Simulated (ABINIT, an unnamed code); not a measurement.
# TaC (Fm-3m): phonons and their coupling to the electrons, part 3 of 6

Wanted: the coupling constant λ of TaC (Fm-3m) at ambient pressure.

ABINIT 10.8.3; DFT PBE, scalar-relativistic, plane waves, PseudoDojo norm-conserving pseudopotentials.

So far. Step 3 (Relaxing the cell and atoms): The volume changes by +2.0 % in this run and stands +2.0 % from the first cell. Step 5 (Linear response at Γ): The acoustic modes at Γ come out as far as 2.4 cm⁻¹ from zero, where they should vanish, a small numerical error. The relaxed cell has a = 4.475 Å (conventional setting).

The database entry behind the starting cell differs from later determinations by our own check (0.1 to 0.3 % short, probably kX units), so it need not match the best structure at ambient conditions.

## (7) Interpolated phonon bands

anaddb transforms the dynamical matrices to force constants and back along the path; points of the mesh come back as solved, but for the sum rule and, in polar crystals, the LO-TO term at Γ; the rest is interpolation.

File anaddb.abi:

```
ddb_filepath "all_DDB"
output_file "anaddb.abo"
outdata_prefix "anaddb"
ifcflag 1
ngqpt 4 4 4
nqshft 1
q1shft 0.0 0.0 0.0
asr 1
chneut 0
dipdip 0
dipquad 0
quadquad 0
enunit 0
eivec 0
nph1l 62
qph1l 
    0.0 0.0 0.0 1.0
    0.05 0.0 0.05 1.0
    0.1 0.0 0.1 1.0
    0.15 0.0 0.15 1.0
    0.2 0.0 0.2 1.0
    0.25 0.0 0.25 1.0
    0.3 0.0 0.3 1.0
    0.35 0.0 0.35 1.0
    0.4 0.0 0.4 1.0
    0.45 0.0 0.45 1.0
    0.5 0.0 0.5 1.0
    0.5125 0.025 0.5125 1.0
    0.525 0.05 0.525 1.0
    0.5375 0.075 0.5375 1.0
    0.55 0.1 0.55 1.0
    0.5625 0.125 0.5625 1.0
    0.575 0.15 0.575 1.0
    0.5875 0.175 0.5875 1.0
    0.6 0.2 0.6 1.0
    0.6125 0.225 0.6125 1.0
    0.625 0.25 0.625 1.0
    0.375 0.375 0.75 1.0
    0.3375 0.3375 0.675 1.0
    0.3 0.3 0.6 1.0
    0.2625 0.2625 0.525 1.0
    0.225 0.225 0.45 1.0
    0.1875 0.1875 0.375 1.0
    0.15 0.15 0.3 1.0
    0.1125 0.1125 0.225 1.0
    0.075 0.075 0.15 1.0
    0.0375 0.0375 0.075 1.0
    0.0 0.0 0.0 1.0
    0.05 0.05 0.05 1.0
    0.1 0.1 0.1 1.0
    0.15 0.15 0.15 1.0
    0.2 0.2 0.2 1.0
    0.25 0.25 0.25 1.0
    0.3 0.3 0.3 1.0
    0.35 0.35 0.35 1.0
    0.4 0.4 0.4 1.0
    0.45 0.45 0.45 1.0
    0.5 0.5 0.5 1.0
    0.5 0.475 0.525 1.0
    0.5 0.45 0.55 1.0
    0.5 0.425 0.575 1.0
    0.5 0.4 0.6 1.0
    0.5 0.375 0.625 1.0
    0.5 0.35 0.65 1.0
    0.5 0.325 0.675 1.0
    0.5 0.3 0.7 1.0
    0.5 0.275 0.725 1.0
    0.5 0.25 0.75 1.0
    0.5 0.225 0.725 1.0
    0.5 0.2 0.7 1.0
    0.5 0.175 0.675 1.0
    0.5 0.15 0.65 1.0
    0.5 0.125 0.625 1.0
    0.5 0.1 0.6 1.0
    0.5 0.075 0.575 1.0
    0.5 0.05 0.55 1.0
    0.5 0.025 0.525 1.0
    0.5 0.0 0.5 1.0
```

File mrgddb.in:

```
all_DDB
merged
8
dfpt_gammao_DDB
dfpt_qo_DS1_DDB
dfpt_qo_DS2_DDB
dfpt_qo_DS3_DDB
dfpt_qo_DS4_DDB
dfpt_qo_DS5_DDB
dfpt_qo_DS6_DDB
dfpt_qo_DS7_DDB
```

Launch:

```sh
$ mrgddb < mrgddb.in > mrgddb.log
$ OMP_NUM_THREADS=1 anaddb anaddb.abi > anaddb.log
```

Numbers of over 12 decimals in the logs are rounded to 6 here.

anaddb.abo, the main output file:

```text
[banners, grids, parts of the stress and lines that vanish by symmetry left out]
-outvars_anaddb: echo values of input variables ----------------------

 Flags :
[...]
Phonon wavevector (reduced coordinates) :  0.00000  0.00000  0.00000
 Phonon energies in Hartree :
[...]
Phonon frequencies in cm-1    :
-  0.000000E+00  0.000000E+00  0.000000E+00  5.409818E+02  5.409818E+02
-  5.409818E+02
[...]
Phonon wavevector (reduced coordinates) :  0.05000  0.00000  0.05000
 Phonon energies in Hartree :
[...]
Phonon frequencies in cm-1    :
-  2.944514E+01  2.944514E+01  5.368605E+01  5.418037E+02  5.418037E+02
-  5.511930E+02
[...]
Phonon wavevector (reduced coordinates) :  0.10000  0.00000  0.10000
 Phonon energies in Hartree :
[...]
Phonon frequencies in cm-1    :
-  5.562270E+01  5.562270E+01  9.621866E+01  5.433747E+02  5.433747E+02
-  5.765840E+02
[...]
Phonon wavevector (reduced coordinates) :  0.15000  0.00000  0.15000
 Phonon energies in Hartree :
[...]
Phonon frequencies in cm-1    :
-  7.751410E+01  7.751410E+01  1.229704E+02  5.444267E+02  5.444267E+02
-  6.054060E+02
[...]
Phonon wavevector (reduced coordinates) :  0.20000  0.00000  0.20000
 Phonon energies in Hartree :
[...]
Phonon frequencies in cm-1    :
-  9.655467E+01  9.655467E+01  1.362293E+02  5.455213E+02  5.455213E+02
-  6.273848E+02
  Phonon wavevector (reduced coordinates) :  0.25000  0.00000  0.25000
 Phonon energies in Hartree :
[...]
Phonon frequencies in cm-1    :
-  1.142012E+02  1.142012E+02  1.421374E+02  5.487980E+02  5.487980E+02
-  6.382326E+02
  Phonon wavevector (reduced coordinates) :  0.30000  0.00000  0.30000
 Phonon energies in Hartree :
[...]
Phonon frequencies in cm-1    :
-  1.296259E+02  1.296259E+02  1.470345E+02  5.552647E+02  5.552647E+02
-  6.387120E+02
  Phonon wavevector (reduced coordinates) :  0.35000  0.00000  0.35000
 Phonon energies in Hartree :
[...]
Phonon frequencies in cm-1    :
-  1.405680E+02  1.405680E+02  1.539355E+02  5.630971E+02  5.630971E+02
-  6.318730E+02
  Phonon wavevector (reduced coordinates) :  0.40000  0.00000  0.40000
 Phonon energies in Hartree :
[...]
Phonon frequencies in cm-1    :
-  1.459181E+02  1.459181E+02  1.617080E+02  5.693022E+02  5.693022E+02
-  6.216254E+02
  Phonon wavevector (reduced coordinates) :  0.45000  0.00000  0.45000
 Phonon energies in Hartree :
[...]
Phonon frequencies in cm-1    :
-  1.470933E+02  1.470933E+02  1.676200E+02  5.725082E+02  5.725082E+02
-  6.125378E+02
  Phonon wavevector (reduced coordinates) :  0.50000  0.00000  0.50000
 Phonon energies in Hartree :
[...]
Phonon frequencies in cm-1    :
-  1.469797E+02  1.469797E+02  1.697802E+02  5.733600E+02  5.733600E+02
-  6.088947E+02
  Phonon wavevector (reduced coordinates) :  0.51250  0.02500  0.51250
 Phonon energies in Hartree :
[...]
Phonon frequencies in cm-1    :
-  1.468941E+02  1.474249E+02  1.696596E+02  5.737141E+02  5.738609E+02
-  6.085095E+02
  Phonon wavevector (reduced coordinates) :  0.52500  0.05000  0.52500
 Phonon energies in Hartree :
[...]
Phonon frequencies in cm-1    :
-  1.466194E+02  1.486951E+02  1.692994E+02  5.747611E+02  5.753439E+02
-  6.073680E+02
  Phonon wavevector (reduced coordinates) :  0.53750  0.07500  0.53750
 Phonon energies in Hartree :
[...]
Phonon frequencies in cm-1    :
-  1.461059E+02  1.506073E+02  1.687039E+02  5.764558E+02  5.777518E+02
-  6.055105E+02
[...]
Phonon wavevector (reduced coordinates) :  0.50000  0.47500  0.52500
 Phonon energies in Hartree :
[...]
Phonon frequencies in cm-1    :
-  8.496001E+01  8.597543E+01  1.259315E+02  6.109969E+02  6.118610E+02
-  6.621905E+02
  Phonon wavevector (reduced coordinates) :  0.50000  0.45000  0.55000
 Phonon energies in Hartree :
[...]
Phonon frequencies in cm-1    :
-  8.986605E+01  9.370288E+01  1.311535E+02  6.085565E+02  6.115647E+02
-  6.575198E+02
  Phonon wavevector (reduced coordinates) :  0.50000  0.42500  0.57500
 Phonon energies in Hartree :
[...]
Phonon frequencies in cm-1    :
-  9.648668E+01  1.044985E+02  1.382505E+02  6.048002E+02  6.100796E+02
-  6.508502E+02
  Phonon wavevector (reduced coordinates) :  0.50000  0.40000  0.60000
 Phonon energies in Hartree :
[...]
Phonon frequencies in cm-1    :
-  1.034017E+02  1.165272E+02  1.456206E+02  6.001475E+02  6.065665E+02
-  6.433857E+02
  Phonon wavevector (reduced coordinates) :  0.50000  0.37500  0.62500
 Phonon energies in Hartree :
[...]
Phonon frequencies in cm-1    :
-  1.095901E+02  1.283769E+02  1.519722E+02  5.951015E+02  6.010180E+02
-  6.358800E+02
  Phonon wavevector (reduced coordinates) :  0.50000  0.35000  0.65000
 Phonon energies in Hartree :
[...]
Phonon frequencies in cm-1    :
-  1.145534E+02  1.390688E+02  1.565420E+02  5.901842E+02  5.944906E+02
-  6.284432E+02
[...]
Phonon wavevector (reduced coordinates) :  0.50000  0.02500  0.52500
 Phonon energies in Hartree :
[...]
Phonon frequencies in cm-1    :
-  1.468156E+02  1.478464E+02  1.695387E+02  5.739880E+02  5.744188E+02
-  6.081278E+02
  Phonon wavevector (reduced coordinates) :  0.50000  0.00000  0.50000
 Phonon energies in Hartree :
[...]
Phonon frequencies in cm-1    :
-  1.469797E+02  1.469797E+02  1.697802E+02  5.733600E+02  5.733600E+02
-  6.088947E+02
-
```

This step gave:

| Property | Result |
| --- | --- |
| lowest frequency on the path | 0 cm⁻¹ |

Anaddb. The phonon branches at the labelled points (cm⁻¹):

```csv
point,branch 1,branch 2,branch 3,branch 4,branch 5,branch 6
Γ,0,0,0,541,541,541
halfway,114,114,142,549,549,638
X,147,147,170,573,573,609
halfway,144,155,167,582,585,600
U,130,159,159,580,598,610
jump to K,130,159,159,580,598,610
halfway,98,128,147,552,596,637
Γ,0,0,0,541,541,541
halfway,102,102,160,579,579,621
L,83,83,124,612,612,664
halfway,110,128,152,595,601,636
W,123,160,160,580,580,609
halfway,140,160,164,582,593,593
X,147,147,170,573,573,609
```

The phonon branches as a text plot (rows in cm⁻¹):

```
    650 |      **            ****            *********
    622 |    **  *****    *****  *          *   ***** *****
    595 |   *         ******   *****       * ***   ******  ******
    567 |  *    *******   *****   ***    ****            ***  ***
    539 |*******               ***********
    512 |
    484 |
    456 |
    429 |
    401 |
    373 |
    346 |
    318 |
    290 |
    263 |
    235 |
    207 |
    180 |           ****                                      ***
    152 |      *******************         *****     ************
    124 |   *****        *** ** ****      *     **************
     97 |  * **             *********    * ************
     69 |  **                       **    *
     41 | *                          *  **
     14 |*                            ***
         Γ           X  U|K            Γ         L        W     X
```

All branches are real along the path.

## (8) Sums over the zone

Sums over the zone need many more wavevectors than were solved, so the interpolation is sampled on a dense mesh.

File anaddb.abi:

```
ddb_filepath "all_DDB"
output_file "anaddb.abo"
outdata_prefix "anaddb"
ifcflag 1
ngqpt 4 4 4
nqshft 1
q1shft 0.0 0.0 0.0
asr 1
chneut 0
dipdip 0
dipquad 0
quadquad 0
prtdos 2
ng2qpt 17 17 17
dosdeltae 4.5563e-06
ntemper 11
temperinc 100.0
tempermin 0.0
```

Launch:

```sh
$ OMP_NUM_THREADS=1 anaddb anaddb.abi > anaddb.log
```

anaddb.abo, the main output file:

```text
[banners, grids, parts of the stress and lines that vanish by symmetry left out]
-outvars_anaddb: echo values of input variables ----------------------

 Flags :
     ifcflag         1
 Miscellaneous information :
         asr         1
      chneut         0
 Interatomic Force Constants Inputs :
      dipdip         0
     dipquad         0
    quadquad         0
      ifcana         0
      ifcout         0
 Description of grid 1 :
        brav         1
       ngqpt         4         4         4
      nqshft         1
      q1shft
                     0.00000000E+00  0.00000000E+00  0.00000000E+00
 Phonon DOS information :
   dosdeltae  4.55630000E-06
    dossmear  4.55633525E-06
 Description of grid 2 (Fourier interp. or BZ sampling):
      ng2qpt        17        17        17
      ngrids         4
      q2shft         0.00000000E+00  0.00000000E+00  0.00000000E+00

================================================================================

 read the DDB information and perform some checks

  ==== Info on the Cryst% object ====
 Real(R)+Recip(G) space primitive vectors, cartesian coordinates (Bohr,Bohr^-1):
 R(1)=  0.0000000  4.2282406  4.2282406  G(1)= -0.1182525  0.1182525  0.1182525
 R(2)=  4.2282406  0.0000000  4.2282406  G(2)=  0.1182525 -0.1182525  0.1182525
 R(3)=  4.2282406  4.2282406  0.0000000  G(3)=  0.1182525  0.1182525 -0.1182525
 Unit cell volume ucvol=  1.5118512E+02 bohr^3
 Angles (23,13,12)=  6.00000000E+01  6.00000000E+01  6.00000000E+01 degrees
 Time-reversal symmetry is present
 Reduced atomic positions [iatom, xred, symbol]:
    1)    0.0000000  0.0000000  0.0000000  Ta
    2)    0.5000000  0.5000000  0.5000000   C

 DDB file with 8 blocks has been read.

================================================================================

 Calculation of the interatomic forces

       Homogeneous q point set in the B.Z.
 Grid q points  :       64
  1)   0.00000000E+00  0.00000000E+00  0.00000000E+00
  2)   2.50000000E-01  0.00000000E+00  0.00000000E+00
  3)   5.00000000E-01  0.00000000E+00  0.00000000E+00
  4)  -2.50000000E-01  0.00000000E+00  0.00000000E+00
  5)   0.00000000E+00  2.50000000E-01  0.00000000E+00
  6)   2.50000000E-01  2.50000000E-01  0.00000000E+00
  7)   5.00000000E-01  2.50000000E-01  0.00000000E+00
  8)  -2.50000000E-01  2.50000000E-01  0.00000000E+00
  9)   0.00000000E+00  5.00000000E-01  0.00000000E+00
 10)   2.50000000E-01  5.00000000E-01  0.00000000E+00
 11)   5.00000000E-01  5.00000000E-01  0.00000000E+00
 12)  -2.50000000E-01  5.00000000E-01  0.00000000E+00
 13)   0.00000000E+00 -2.50000000E-01  0.00000000E+00
 14)   2.50000000E-01 -2.50000000E-01  0.00000000E+00
[...]
58)   2.50000000E-01  5.00000000E-01 -2.50000000E-01
 59)   5.00000000E-01  5.00000000E-01 -2.50000000E-01
 60)  -2.50000000E-01  5.00000000E-01 -2.50000000E-01
 61)   0.00000000E+00 -2.50000000E-01 -2.50000000E-01
 62)   2.50000000E-01 -2.50000000E-01 -2.50000000E-01
 63)   5.00000000E-01 -2.50000000E-01 -2.50000000E-01
 64)  -2.50000000E-01 -2.50000000E-01 -2.50000000E-01

 The interatomic forces have been obtained

================================================================================

 Calculation of phonon density of states

 Average speed of sound partial sums:     0.1944946533E-02 (at units)
-                                   =           4.2549 [km/s]

 Debye frequency from partial sums:     0.1423054853E-02 (Ha)
-                                 =     0.9363251132E+01 (THz)
-Debye temperature from partial sums:     0.4493651814E+03 (K)

 Average speed of sound:     0.2496899298E-02 (at units)
-                      =           5.4624 [km/s]

 Debye frequency from DOS:     0.1826900946E-02 (Ha)
-                        =     0.1202043078E+02 (THz)
-Debye temperature from DOS:     0.5768896917E+03 (K)

-
```

Read from the output:

```
share of modes beyond 3i cm⁻¹ on the dense interpolated mesh : 0
zero-point energy per atom                                   : 67.84 meV
heat capacity at 300 K                                       : 18.61 J/(mol atoms K)
vibrational entropy at 300 K                                 : 21.58 J/(mol atoms K)
```

The phonon density of states has structure finer than the step of the table below, so its rows give means over 20 cm⁻¹, whole bins alone (the curve runs from -30 to 694 cm⁻¹). Peaks (cm⁻¹: height): 154.0: 0.0682, 582.0: 0.0486, 610.0: 0.0503, 638.0: 0.0348.

Tetrahedra. The phonon density of states by wavenumber; means over each step:

```csv
wavenumber (cm⁻¹),phonon density of states (1/cm⁻¹/cell)
0,1.0e-6
20,3.9e-5
40,3.6e-4
60,0.00110
80,0.00342
100,0.0274
120,0.0329
140,0.0398
160,0.0450
180,1.2e-4
200,0
220,0
240,0
260,0
280,0
300,0
320,0
340,0
360,0
380,0
400,0
420,0
440,0
460,0
480,0
500,0
520,0
540,0.00249
560,0.0190
580,0.0384
600,0.0429
620,0.0206
640,0.0229
660,0.00333
680,0
```

Harmonic thermodynamic functions per atom, summed over the density of states scaled to three modes an atom; melting is ignored. Thermodynamic functions:

```csv
T (K),F_vib (meV/atom),S (J/mol-atom/K),C_V (J/mol-atom/K)
0,67.84,0,0
50,67.64,1.628,4.414
100,65.53,6.526,9.49
200,54.31,14.79,14.79
300,35.36,21.58,18.61
400,9.96,27.26,20.83
500,-20.85,32.06,22.12
600,-56.26,36.17,22.9
700,-95.64,39.74,23.4
800,-138.5,42.89,23.75
900,-184.4,45.7,23.99
1000,-233.1,48.24,24.16
```

At 300 K the heat capacity has reached 75 % of the Dulong-Petit value.

## (9) Levels on a dense mesh

The coupling is a sum over pairs of states at the Fermi level and needs a much denser mesh than the density does.

File nscf.abi:

```
# bands on a dense mesh
iscf -2
getden_filepath "gso_DEN"
tolwfr 1.0d-16
nbdbuf 2
prtwf 1

# basis, mesh and filling
ecut 37.0
ngkpt 24 24 24
nshiftk 1
shiftk 0.0 0.0 0.0
istwfk *1
occopt 7
tsmear 0.01
nband 15
nstep 100
diemac 1000000.0
prtebands 0
prtgsr 0

# cell and atoms
acell 3*1.0 Angstrom
rprim 
    0.0 2.237488551 2.237488551
    2.237488551 0.0 2.237488551
    2.237488551 2.237488551 0.0
ntypat 2
znucl 73 6
natom 2
typat 1 2
xred 
    0.0 0.0 0.0
    0.5 0.5 0.5
pp_dirpath "./pseudo"
pseudos "Ta.upf, C.upf"
```

Launch:

```sh
$ OMP_NUM_THREADS=1 mpirun -n 16 abinit nscf.abi > nscf.log
```

nscf.abo, the main output file:

```text
[banners, grids, parts of the stress and lines that vanish by symmetry left out]
- input  file    -> nscf.abi
- output file    -> nscf.abo
- root for input  files -> nscfi
[...]
Symmetries : space group Fm -3 m (#225); Bravais cF (face-center cubic)
[...]
mpw =        1660          nfft =       46656          nkpt =         413
[...]
== DATASET  1 ==================================================================
[...]
cutoff_energies: {ecut:  37.0, pawecutdg:  -1.0, }
[...]
-outvars: echo values of variables after computation
            acell      1.8897261259E+00  1.8897261259E+00  1.8897261259E+00 Bohr
================================================================================
```

[end of part 3 of 6]

[Host names and launcher messages were left out of these logs when they were recorded.]

[Logs are printed without paths, hosts, clocks, repeated set-up lines and the standing remarks that a program may print on its own settings, such as how far it seeks lower states.]

[Hosts, paths, dates, database ids (printed as entryN), source tags and the programs' standing remarks are cut or masked in the printed files.]
